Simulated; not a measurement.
# MgO (Fm-3m): V_O-V_O (F2 centre), q = 0, part 2 of 2

One charge state (0) of a complex in MgO (Fm-3m), run in a cell of 64 host atoms with 2 O taken out.

Plane-wave PAW DFT, PBE; relaxation and single points of a defect supercell.

So far: The structure; Relaxing the atoms, PBE.

### Step 3. Single point on the relaxed structure

Level of this step: plane-wave PAW DFT, PBE; single point of a neutral defect supercell on the structure relaxed with PBE.

This run also reports how far each state near the gap is spread, and the spin density at the nuclei.

q0_M2.point/input.yaml

```yaml
crystal:
  checkpoint: "../q0_M2.relax_smeared.run"
  host: checkpoint
basis:
  ecutwfc: 420
  xc_grid: 2
hamiltonian:
  xc: pbe
kpoints:
  mp_grid: { grid: [1, 1, 1] }
magnetization:
  spin_polarized: true
  initial_magnetization: 2
  spin_locking: { lock_magnetization: hard }
scf:
  occupations: { method: fermi_dirac, width: 0.01 }
  max_iter: 80
output:
  forces: true
  eigenvalues: true
  charged_corrections:
    epsilon: 3.24
    static_epsilon: 11.19
    defect_position: [0.25, 0.375, 0.375]
  eigenstates: { localisation: true }
  populations: true
  efg: {}
  band_densities: [{ bands: [v1, v1] }, { bands: [c1, c1] }]
  write_density: true
  write_potential: true
  volumetric_format: npy
checkpoint:
  read: "../q0_M2.relax_smeared.run"
  write: "../q0_M2.point.run"
  compress: false
  write_wavefunctions: false
  write_every: 100000
```

Run with:

```console
dft run input.yaml --threads 4 --pin off --max-ram 9420MiB --backend cpu --events-out ev --progress --plain --runs-dir out
```

Numbers of over 12 decimals in the logs are rounded to 6 here.

The program printed:

```text
[...]
crystal.checkpoint: the structure is that of <dir>, a `relax` run, at its step 5: its result, under pbe at a charge of 0 e; 62 atoms read, 0 with a starting moment; crystal.structure_sha256 for this input is
[...]
Crystal: 62 atoms, lattice volume = 615.728 Å³
Basis set: ecut = 420 eV, 12053 PW (Γ), exchange–correlation on 120×120×120 points (8 copies of the dense FFT grid, shifted against one another)
Bands: 313, of which v1, the nominal top of the filled ones, is band 250 counted from 1 (249 counted from 0)
Symmetry: 1 space group operations
[...]
k-points: 1
[...]
Starting moments: Σ|m| = 2 μB on 62 of 62 sites; this step starts from the density that it was given
[...]
SCF iter   1: F=—  HF=-78667.372332 eV  |F-HF|=—  |Δ(HF+E_count)|=         —  Δρ=6.34e-7 (↑5.84e-7 ↓6.34e-7)  dr2=6.51e-9  dr2_m=3.59e-10  M=2.000 μB ∫|m|=2.033 μB  β_m=0.30  ethr=4.18e-12  ⟨swp⟩=4.0  Hψ=1541  notcnv=0
[...]
SCF iter   2: F=-78667.372332 eV  HF=-78667.372332 eV  |F-HF|=2.02e-9  |Δ(HF+E_count)|=   1.31e-9  Δρ=4.36e-7 (↑3.61e-7 ↓4.36e-7)  dr2=2.86e-9  dr2_m=2.48e-10  M=2.000 μB ∫|m|=2.033 μB  ethr=1.30e-12  ⟨swp⟩=7.0  Hψ=2654  notcnv=0
SCF 1 converged in 2 iterations: F = -78667.372332 eV  dr2 = 2.86e-9
[...]
SCF converged after 2 iterations
Magnetization: 2.0000 μB (251.0000 up, 249.0000 down)
Absolute magnetization: 2.0323 μB (∫|ρ↑−ρ↓|, with the PAW one-centre terms)
[...]
Per-site moments (μB) at R_I (Å): [(0.00515045, 0.876709), (0.00830861, 0.855296), (0.012182, 0.856808), [... 59 left out ...]
Free energy (F): -78667.372332 eV
[...]
Internal energy: -78667.372332 eV  (E = F + TS)
E sigma→0 (E₀):  -78667.372332 eV
Fermi energy:    11.659848 (↑ 12.928733, ↓ 10.185654) eV
[...]
--- Forces (eV/Å), atoms counted from 1 ---
  atom   1  Mg     0.00182174     0.00033724    -0.00064128
  atom   2  Mg     0.00143365    -0.00327128     0.00066551
  [... 8 atoms left out ...]
  atom  11  Mg    -0.00402223    -0.00599297     0.00289546
  [... 1 atom left out ...]
  atom  13  O      0.00421165     0.00319725    -0.00282789
  [... 4 atoms left out ...]
  atom  18  Mg     0.00342924     0.00427537    -0.00229570
  [... 1 atom left out ...]
  atom  20  O      0.00773107    -0.00446183     0.00221672
  [... 3 atoms left out ...]
  atom  24  Mg     0.00016449     0.00022072     0.00278432
  [... 7 atoms left out ...]
  atom  32  Mg    -0.00002849    -0.00156433    -0.00223724
  [... 11 atoms left out ...]
  atom  44  O     -0.00517948     0.00517140    -0.00358335
  [... 6 atoms left out ...]
  atom  51  O     -0.00642221    -0.00403307     0.00483639
  [... 3 atoms left out ...]
  atom  55  Mg     0.00139696     0.00352997    -0.00206833
  [... 7 atoms left out ...]
  max |Σ_I F_I| component: 4.28e-4 eV/Å
--- PAW observables at the nuclei: V_zz in 10²¹ V/m², potentials from the cell's mean, atoms counted from 1 ---
  [... 2 lines on atoms farther from the defect left out ...]
  atom   2  Mg V_zz =    +0.908371   η = 0.0441   by run symmetry: allowed
            electrostatic potential = -1103.954800 V   contact ρ = 7797.022966 e/Å³   contact ρ_s (e/Å³): all electrons +0.278066, valence +0.279392
  [... 16 lines on atoms farther from the defect left out ...]
  atom  11  Mg V_zz =    +1.161849   η = 0.8132   by run symmetry: allowed
[...]
atom  13  O  V_zz =    -0.321989   η = 0.3923   by run symmetry: allowed
[...]
atom  18  Mg V_zz =    +1.159278   η = 0.8211   by run symmetry: allowed
[...]
atom  20  O  V_zz =    -0.323567   η = 0.4097   by run symmetry: allowed
[...]
atom  24  Mg V_zz =    +0.910601   η = 0.0434   by run symmetry: allowed
[...]
atom  32  Mg V_zz =    +0.910888   η = 0.0426   by run symmetry: allowed
[...]
atom  44  O  V_zz =    -0.322722   η = 0.4066   by run symmetry: allowed
[...]
atom  51  O  V_zz =    -0.321175   η = 0.4012   by run symmetry: allowed
[...]
atom  55  Mg V_zz =    +0.908195   η = 0.0437   by run symmetry: allowed
[...]
--- Band table (eV) ---
[...]
--- Löwdin populations: 62 sites ---
  site symbol       q [e]    m [muB]
     0     Mg      8.4904     0.0207
     1     Mg      8.5691     0.0478
  [... 8 atoms left out ...]
    10     Mg      8.7705     0.0471
  [... 1 atom left out ...]
    12      O      7.3961     0.0172
  [... 4 atoms left out ...]
    17     Mg      8.7705     0.0471
  [... 1 atom left out ...]
    19      O      7.3962     0.0172
  [... 3 atoms left out ...]
    23     Mg      8.5691     0.0477
  [... 7 atoms left out ...]
    31     Mg      8.5691     0.0478
  [... 11 atoms left out ...]
    43      O      7.3962     0.0172
  [... 6 atoms left out ...]
    50      O      7.3961     0.0172
  [... 3 atoms left out ...]
    54     Mg      8.5692     0.0478
  [... 7 atoms left out ...]
  spilling = 0.010695 (of n_electrons = 500.000000)
--- Band densities, each state counted as filled ---
  window                                       electrons  max residual (eV)  cut levels
  bands: [v1, v1]                    1.000000 + 1.000000             2.6e-5           0
  bands: [c1, c1]                    1.000000 + 1.000000             1.3e-5           0
```

Run time: 14 s. Hardware: 4 threads of Arm Neoverse V1, shared host; peak memory 1.2 GiB.

States next to the filling edge at the first k-point, on the run's own zero (eigenstates.tsv). The participation number counts the atoms that a state is spread over, of 62; bands count from 0.

```csv
spin,band,energy (eV),occupation,participation,largest share on,share
down,243,6.959,1.00,11.1,O37,0.14
down,244,6.960,1.00,17.9,O12,0.10
down,245,7.436,1.00,30.3,O7,0.05
down,246,7.447,1.00,30.3,O37,0.05
down,247,7.467,1.00,31.9,O37,0.04
down,248,9.471,1.00,16.3,Mg11,0.14
down,249,10.900,0.00,17.7,Mg11,0.09
down,250,12.624,0.00,46.2,Mg11,0.07
down,251,13.899,0.00,22.4,Mg24,0.09
down,252,13.960,0.00,24.3,Mg3,0.08
down,253,14.170,0.00,19.7,Mg11,0.13
up,245,7.419,1.00,30.2,O7,0.05
up,246,7.430,1.00,30.0,O37,0.05
up,247,7.450,1.00,31.7,O37,0.04
up,248,8.817,1.00,16.8,Mg11,0.14
up,249,10.050,1.00,17.9,Mg11,0.09
up,250,12.420,1.00,42.4,Mg11,0.07
up,251,13.438,0.00,25.5,Mg3,0.07
up,252,13.577,0.00,20.4,Mg2,0.09
up,253,13.846,0.00,17.8,Mg11,0.13
up,254,14.172,0.00,24.4,Mg11,0.08
up,255,14.641,0.00,16.6,Mg2,0.11
```

Under PBE at the zone centre alone, the highest filled state is spin up, spread over 42 of 62 atoms, and the lowest empty one, 1.52 eV below it, is spin down, spread over 18 of 62 atoms.

Valence electrons by atom (Löwdin), nearest atoms first, with the excess over far atoms of the same element, which can also hold differences between inequivalent host sites (the log counts sites from 0):

```csv
atom,distance from the centre (Å),electrons,excess
Mg18,1.53,8.771,0.283
Mg11,1.54,8.770,0.283
O51,2.61,7.396,0.005
O20,2.61,7.396,0.005
O44,2.62,7.396,0.005
O13,2.62,7.396,0.005
Mg55,2.64,8.569,0.081
Mg24,2.64,8.569,0.081
```

The atoms' spheres hold 0.56 of the 2 μB, none over 0.03 μB.

Contact couplings A = (2/3) μ0 ge μB gN μN ρs / (2S h), for each element's most abundant magnetic isotope:

```csv
atom,isotope,distance from the centre (Å),contact spin density (e/Å³),A (MHz)
O7,17O,4.51,0.954,-42.9
O30,17O,4.50,0.954,-42.8
O37,17O,6.20,0.852,-38.3
O62,17O,6.19,0.852,-38.3
O6,17O,3.96,0.738,-33.2
O59,17O,3.95,0.738,-33.1
O36,17O,3.96,0.738,-33.1
O5,17O,3.96,0.738,-33.1
O35,17O,3.96,0.738,-33.1
O28,17O,3.96,0.738,-33.1
```

Spin density in the bc plane at fractional x = 0.250, through the centre, with atoms of Mg and O within 0.45 Å of it.

Values in e/Å³, 13 rows by 16 columns, each cell a mean:
```
0.012 0.002 0.001 0.002 0.004 0.001 0.001 0.007 0.023 0.004 0.002 0.001 0.002 0.002 0.003 0.019
0.001 0.001 0.002 0.001 0.000 0.001 0.001 0.000 0.001 0.001 0.002 0.001 0.002 0.003 0.003 0.003
0.001 0.001 0.002 0.019 0.015 0.001 0.001 0.003 0.004 0.001 0.001 0.008 0.024 0.006 0.002 0.002
0.001 0.001 0.001 0.006 0.019 0.003 0.002 0.004 0.004 0.004 0.002 0.030 0.024 0.002 0.001 0.001
0.001 0.002 0.001 0.001 0.001 0.002 0.012 0.025 0.030 0.024 0.009 0.002 0.002 0.001 0.002 0.002
0.004 0.000 0.001 0.002 0.003 0.009 0.028 0.044 0.050 0.044 0.025 0.006 0.002 0.001 0.002 0.011
0.022 0.003 0.000 0.006 0.003 0.017 0.039 0.049 0.052 0.046 0.027 0.005 0.006 0.001 0.001 0.021
0.003 0.001 0.006 0.013 0.021 0.034 0.043 0.044 0.039 0.029 0.015 0.003 0.001 0.002 0.001 0.001
0.002 0.011 0.025 0.038 0.044 0.044 0.037 0.023 0.014 0.008 0.002 0.003 0.003 0.000 0.001 0.001
0.003 0.019 0.041 0.051 0.051 0.044 0.026 0.004 0.007 0.001 0.001 0.014 0.028 0.004 0.000 0.005
0.003 0.017 0.038 0.049 0.047 0.033 0.014 0.002 0.003 0.001 0.001 0.001 0.010 0.003 0.001 0.001
0.002 0.005 0.017 0.028 0.026 0.016 0.004 0.001 0.001 0.001 0.002 0.001 0.001 0.002 0.001 0.001
0.040 0.006 0.002 0.005 0.004 0.003 0.001 0.016 0.014 0.001 0.001 0.001 0.002 0.001 0.001 0.013
```
Columns run along b (8.5 Å), rows up along c (8.5 Å). Atoms in or near the plane, at fractional coordinates: Mg at (0.99, 0.25), Mg at (0.25, 0.99), O at (0.00, 0.00), Mg at (0.00, 0.75), Mg at (0.25, 0.50), O at (0.00, 0.50), O at (0.25, 0.75), Mg at (0.50, 0.25), Mg at (0.75, 0.00), O at (0.50, 0.00), O at (0.75, 0.25), Mg at (0.50, 0.76), Mg at (0.76, 0.50), O at (0.75, 0.75).

Electrostatic potential energy in the bc plane at fractional x = 0.250, through the centre, with atoms of Mg and O within 0.45 Å of it. With pseudopotentials it is smooth inside the atoms' cores, unlike the true potential.

Values in eV, 13 rows by 16 columns, each cell a mean:
```
-20   4   3 -33 -43  -5   8 -12 -18   5   4 -26 -38  -3   8 -11
  5   8   9   5   4   8   9   5   3   8   9   7   5   9   9   6
-40  -4   8 -13 -21   3   3 -34 -47  -7   7 -14 -22   4   3 -29
-50  -8   8 -21 -32   0   3 -33 -46  -7   7 -22 -31   2   2 -38
  1   7  10   6   4   9   9   5   3   8  10   7   5   9   8   3
-11   7   5 -20 -26   0  10  12  12  11   6 -14 -29  -3   8  -3
-37  -3   1 -48 -57  -9  10  13  13  11   3 -38 -63 -16   5 -25
 -1   9   7  -3  -5   6  11  11  11  10   8  -1  -8   4   9   3
 -8   5  10  11  11  12   8  -3  -9   4  10   1  -3   9   6  -7
-56  -6   9  13  13  12   2 -44 -61 -13   4 -28 -36  -1  -3 -52
-20   3  10  12  12  11   6 -15 -24   0   9  -3  -8   8   4 -18
  4  10   9   3   2   7  10   6   3   9   8   2   0   7  10   6
-33   0   2 -37 -47  -6   6 -25 -32   1   2 -39 -53  -8   6 -22
```
Columns run along b (8.5 Å; values clipped at the 3rd and 97th percentile), rows up along c (8.5 Å). Atoms in or near the plane, at fractional coordinates: Mg at (0.99, 0.25), Mg at (0.25, 0.99), O at (0.00, 0.00), Mg at (0.00, 0.75), Mg at (0.25, 0.50), O at (0.00, 0.50), O at (0.25, 0.75), Mg at (0.50, 0.25), Mg at (0.75, 0.00), O at (0.50, 0.00), O at (0.75, 0.25), Mg at (0.50, 0.76), Mg at (0.76, 0.50), O at (0.75, 0.75).

Valence density in the bc plane at fractional x = 0.250, through the centre, with atoms of Mg and O within 0.45 Å of it. It is the smooth field of the valence electrons, not physical close to the nuclei.

Ten steps, logarithmic in the rise over the least value, from '_' (0 e/Å³) to '@' (24 e/Å³), each cell a mean:
```
**++::..--%%@@**....==****++::..--##%%**....--**
==--..__..==++--____::--==--..__..--==::____::--
....______....________......______....________..
::..____..::--::..____::--..____..::--::..____..
##==__..--++++==::__::##%%++....--++++==::__::**
@@##::..==**##**--..==@@@@##..::==**##++--..==@@
%%**....--****++--..::##%%++....==****++::..--##
==::____::====--..____::--..__..::====--..__..--
..________..::..________________........______..
--::..____..::____________________..::..____..::
++==::..::####==________________..**##++....--++
##**--..==@@@@##..______________--%%@@%%--..==**
**++--..--%%%%**..______________::##%%##::..--**
==--..____----..__________________::==::____::==
....______________________________....________..
..____________________....______..----::..____..
##--________________::**##==__..--++**==::__--**
@@**..______________==%%@@##..::==**##++--..++@@
%%++________________--%%@@**....==****++::..==%%
==..__________________--==::____::--==--..__..--
..____________________......______......______..
--::..______..______..----::..____..::..____..::
**==::__..++**--__..--++**==::__::**##==....--++
##++--..==%%@@##....==**##++::..==%%@@##::..==**
```
Columns run along b (8.5 Å), rows up along c (8.5 Å). Atoms in or near the plane, at fractional coordinates: Mg at (0.99, 0.25), Mg at (0.25, 0.99), O at (0.00, 0.00), Mg at (0.00, 0.75), Mg at (0.25, 0.50), O at (0.00, 0.50), O at (0.25, 0.75), Mg at (0.50, 0.25), Mg at (0.75, 0.00), O at (0.50, 0.00), O at (0.75, 0.25), Mg at (0.50, 0.76), Mg at (0.76, 0.50), O at (0.75, 0.75).

### Step 4. One more run at this charge

A result that moves with a numerical setting isn't converged in it, so settings are changed against the first run's last step.

q0_M2.try0/input.yaml

```yaml
crystal:
  lattice:
    - [8.50738835, 0.0, 0.0]
    - [0.0, 8.50738835, 0.0]
    - [0.0, 0.0, 8.50738835]
  atoms:
    - { symbol: Mg, position: [-0.00044357, -0.00055582, 0.00019512] }
    - { symbol: Mg, position: [-0.00651738, 0.25042609, 0.25113007] }
[... 8 atom lines left out ...]
    - { symbol: Mg, position: [0.24979779, 0.24656064, 0.50289243] }
[... 1 atom line left out ...]
    - { symbol: O, position: [-0.00162604, 0.24928744, 0.50011206] }
[... 4 atom lines left out ...]
    - { symbol: Mg, position: [0.24969836, 0.50212387, 0.2472544] }
[... 1 atom line left out ...]
    - { symbol: O, position: [-0.00168918, 0.49939966, 0.2500217] }
[... 1 atom line left out ...]
    - { symbol: O, position: [0.24974526, 0.49731365, 0.00265666] }
    - { symbol: O, position: [0.24974448, 0.74671172, 0.25213983] }
    - { symbol: Mg, position: [-0.00649891, 0.49826357, 0.49898569] }
[... 7 atom lines left out ...]
    - { symbol: Mg, position: [0.50599493, 0.2504126, 0.25116129] }
[... 11 atom lines left out ...]
    - { symbol: O, position: [0.50114702, 0.24925485, 0.50013586] }
[... 6 atom lines left out ...]
    - { symbol: O, position: [0.50115909, 0.49938769, 0.2500036] }
[... 3 atom lines left out ...]
    - { symbol: Mg, position: [0.50596973, 0.49823204, 0.49903389] }
[... 6 atom lines left out ...]
    - { symbol: O, position: [0.74974206, 0.74877307, 0.74950558] }
  host:
    repeats: [2, 2, 2]
    atoms:
      - { symbol: Mg, position: [0.0, 0.0, 0.0] }
      - { symbol: Mg, position: [0.0, 0.5, 0.5] }
      # ... 6 more atoms of the perfect host
  symmetry: { detect: false }
basis:
  ecutwfc: "700 eV"
  xc_grid: 2
hamiltonian:
  xc: pbe
kpoints:
  mp_grid: { grid: [1, 1, 1] }
magnetization:
  spin_polarized: true
  initial_magnetization: 2
  spin_locking: { lock_magnetization: hard }
scf:
  occupations: { method: fermi_dirac, width: 0.01 }
  algorithm: density_mixing
  max_iter: 80
output:
  forces: true
  eigenvalues: true
  charged_corrections:
    epsilon: 3.24
    static_epsilon: 11.19
    defect_position: [0.25, 0.375, 0.375]
```

The program printed:

```text
[...]
Crystal: 62 atoms, lattice volume = 615.728 Å³
Basis set: ecut = 700 eV, 25725 PW (Γ), exchange–correlation on 150×150×150 points (8 copies of the dense FFT grid, shifted against one another)
Bands: 313, of which v1, the nominal top of the filled ones, is band 250 counted from 1 (249 counted from 0)
Symmetry: 1 space group operations
k-points: 1
[...]
Starting moments: Σ|m| = 2 μB on 62 of 62 sites
[...]
SCF iter   1: F=—  HF=-78669.527933 eV  |F-HF|=—  |Δ(HF+E_count)|=         —  Δρ=3.80e-2 (↑3.26e-2 ↓3.80e-2)  dr2=1.95e1  dr2_m=1.37e-1  M=2.000 μB ∫|m|=2.003 μB  β_m=0.30  ethr=3.10e-3  ⟨swp⟩=6.0  Hψ=2364  notcnv=0  defer=24
[...]
SCF iter  11: F=-78667.562565 eV  HF=-78667.562565 eV  |F-HF|=2.01e-9  |Δ(HF+E_count)|=   2.01e-8  Δρ=4.35e-7 (↑3.79e-7 ↓4.35e-7)  dr2=2.31e-9  dr2_m=4.07e-10  M=2.000 μB ∫|m|=2.034 μB  ethr=5.84e-12  ⟨swp⟩=3.0  Hψ=1364  notcnv=0
SCF 1 converged in 11 iterations: F = -78667.562565 eV  dr2 = 2.31e-9
[...]
SCF converged after 11 iterations
Stability checked in part: among states of this total moment the steps that led to this state did not find it unstable. No probe was made; neither looks for a lower state of another moment (fixed_total_moment; see scf.lower_state_search)
Magnetization: 2.0000 μB (251.0000 up, 249.0000 down)
Absolute magnetization: 2.0332 μB (∫|ρ↑−ρ↓|, with the PAW one-centre terms)
[...]
Per-site moments (μB) at R_I (Å): [(0.00514924, 0.876709), (0.00831172, 0.855296), (0.012186, 0.856808), [... 59 left out ...]
Free energy (F): -78667.562565 eV
[...]
Internal energy: -78667.562565 eV  (E = F + TS)
E sigma→0 (E₀):  -78667.562565 eV
Fermi energy:    11.659715 (↑ 12.928293, ↓ 10.185796) eV
[...]
--- Forces (eV/Å), atoms counted from 1 ---
  atom   1  Mg     0.00184697     0.00034992    -0.00064717
  atom   2  Mg     0.00169684    -0.00326324     0.00067330
  [... 8 atoms left out ...]
  atom  11  Mg    -0.00401461    -0.00572347     0.00262084
  [... 1 atom left out ...]
  atom  13  O      0.00440302     0.00333109    -0.00294851
  [... 4 atoms left out ...]
  atom  18  Mg     0.00343804     0.00401440    -0.00202016
  [... 1 atom left out ...]
  atom  20  O      0.00792761    -0.00457770     0.00233874
  [... 3 atoms left out ...]
  atom  24  Mg     0.00042878     0.00021711     0.00277814
  [... 7 atoms left out ...]
  atom  32  Mg    -0.00029878    -0.00155872    -0.00223529
  [... 11 atoms left out ...]
  atom  44  O     -0.00536964     0.00530986    -0.00370589
  [... 6 atoms left out ...]
  atom  51  O     -0.00660906    -0.00414648     0.00496261
  [... 3 atoms left out ...]
  atom  55  Mg     0.00113433     0.00352558    -0.00207907
  [... 7 atoms left out ...]
  max |Σ_I F_I| component: 1.39e-6 eV/Å
--- Band table (eV) ---
[...]
```

Wall time 28 s (4 threads); peak memory 2.3 GiB; 1.8 min of CPU time.

The column dr2 measures how far the density is from self-consistency, as an energy; F and HF (Harris–Foulkes) agree once it is small.

The change under test: scf.algorithm = "density_mixing", crystal.symmetry = {"detect": false} and basis.ecutwfc = "700 eV" (was 420). Keys that steer the run, such as step limits, occupations and the start, can differ too, as the input shows.

The energy moves by -0.190 eV against the sound run on this structure.

From the caveats of place-levels on the PBE run of this state at the zone centre alone, each cut to its opening words:

- charge 0 (2 μB): its only k-point is the zone centre, where a defect's energies can be off by tenths of an eV or more
- charge 0 (2 μB): its moments are held at its close (magnetization.spin_locking), by a field of 0.760 eV a Bohr magneton, and its energy and levels are of the state that this [...]
- charge 0 (2 μB): flagged: stability check not made

### Step 5. What came out

* charge: 0
* total moment: 2.00 μB, locked in the input
* energy over the lowest state of this charge, uncorrected: 1.85 eV
* energy gained in the first finished relaxation of this state as set up: 1.11 eV, from the randomly displaced start
* largest displacement from the ideal sites: 0.07 Å
* atoms nearest to the centre: Mg 1.53, Mg 1.54, O 2.61, O 2.61, O 2.62, O 2.62, Mg 2.64, Mg 2.64, Mg 2.64, Mg 2.65 Å
* highest filled state at the first k-point: spin up, spread over 42 of 62 atoms
* lowest empty state at the first k-point: 1.52 eV below it, spin down, spread over 18 of 62 atoms
* largest contact hyperfine coupling: -43 MHz (17O, O7)

At charge 0 the cell relaxes by 1.11 eV from its start (a figure that depends in part on that start) in its first finished relaxation; after the last one (PBE) atoms stand up to 0.07 Å from the ideal sites; at the first k-point the highest filled state is spread over 42 of 62 atoms and the lowest empty one lies 1.52 eV below it. place-levels (PBE) holds charge 0 at 0 μB (lowest) and 2 μB (1.85 eV over the lowest). Another run of this charge, with another spin or start, lies 1.85 eV lower under PBE at the zone centre alone, so this is not the ground state. The energy fell by 1.106 eV from the randomly displaced start; against the sites as typed, Mg27 ends farthest off, by 0.07 Å, once the mean shift is taken out. What this leaves open: sampling at the zone centre alone can move energies of charged and open-shell states by tenths of an eV or more in cells of this size; the images are only 8.5 Å apart; PBE makes the gap too small and tends to spread out bound carriers.

[Logs are printed without paths, hosts, clocks, repeated set-up lines and the standing remarks that a program may print on its own settings, such as how far it seeks lower states.]

[Hosts, paths, dates, database ids (printed as entryN), source tags and the programs' standing remarks are cut or masked in the printed files.]

[A defect's name tells the site on which it was built; relaxed atoms can leave that site.]

[For some hosts the program warned that the k-mesh of the response run may be too coarse for force constants and the static dielectric constant; such warnings are not shown here.]
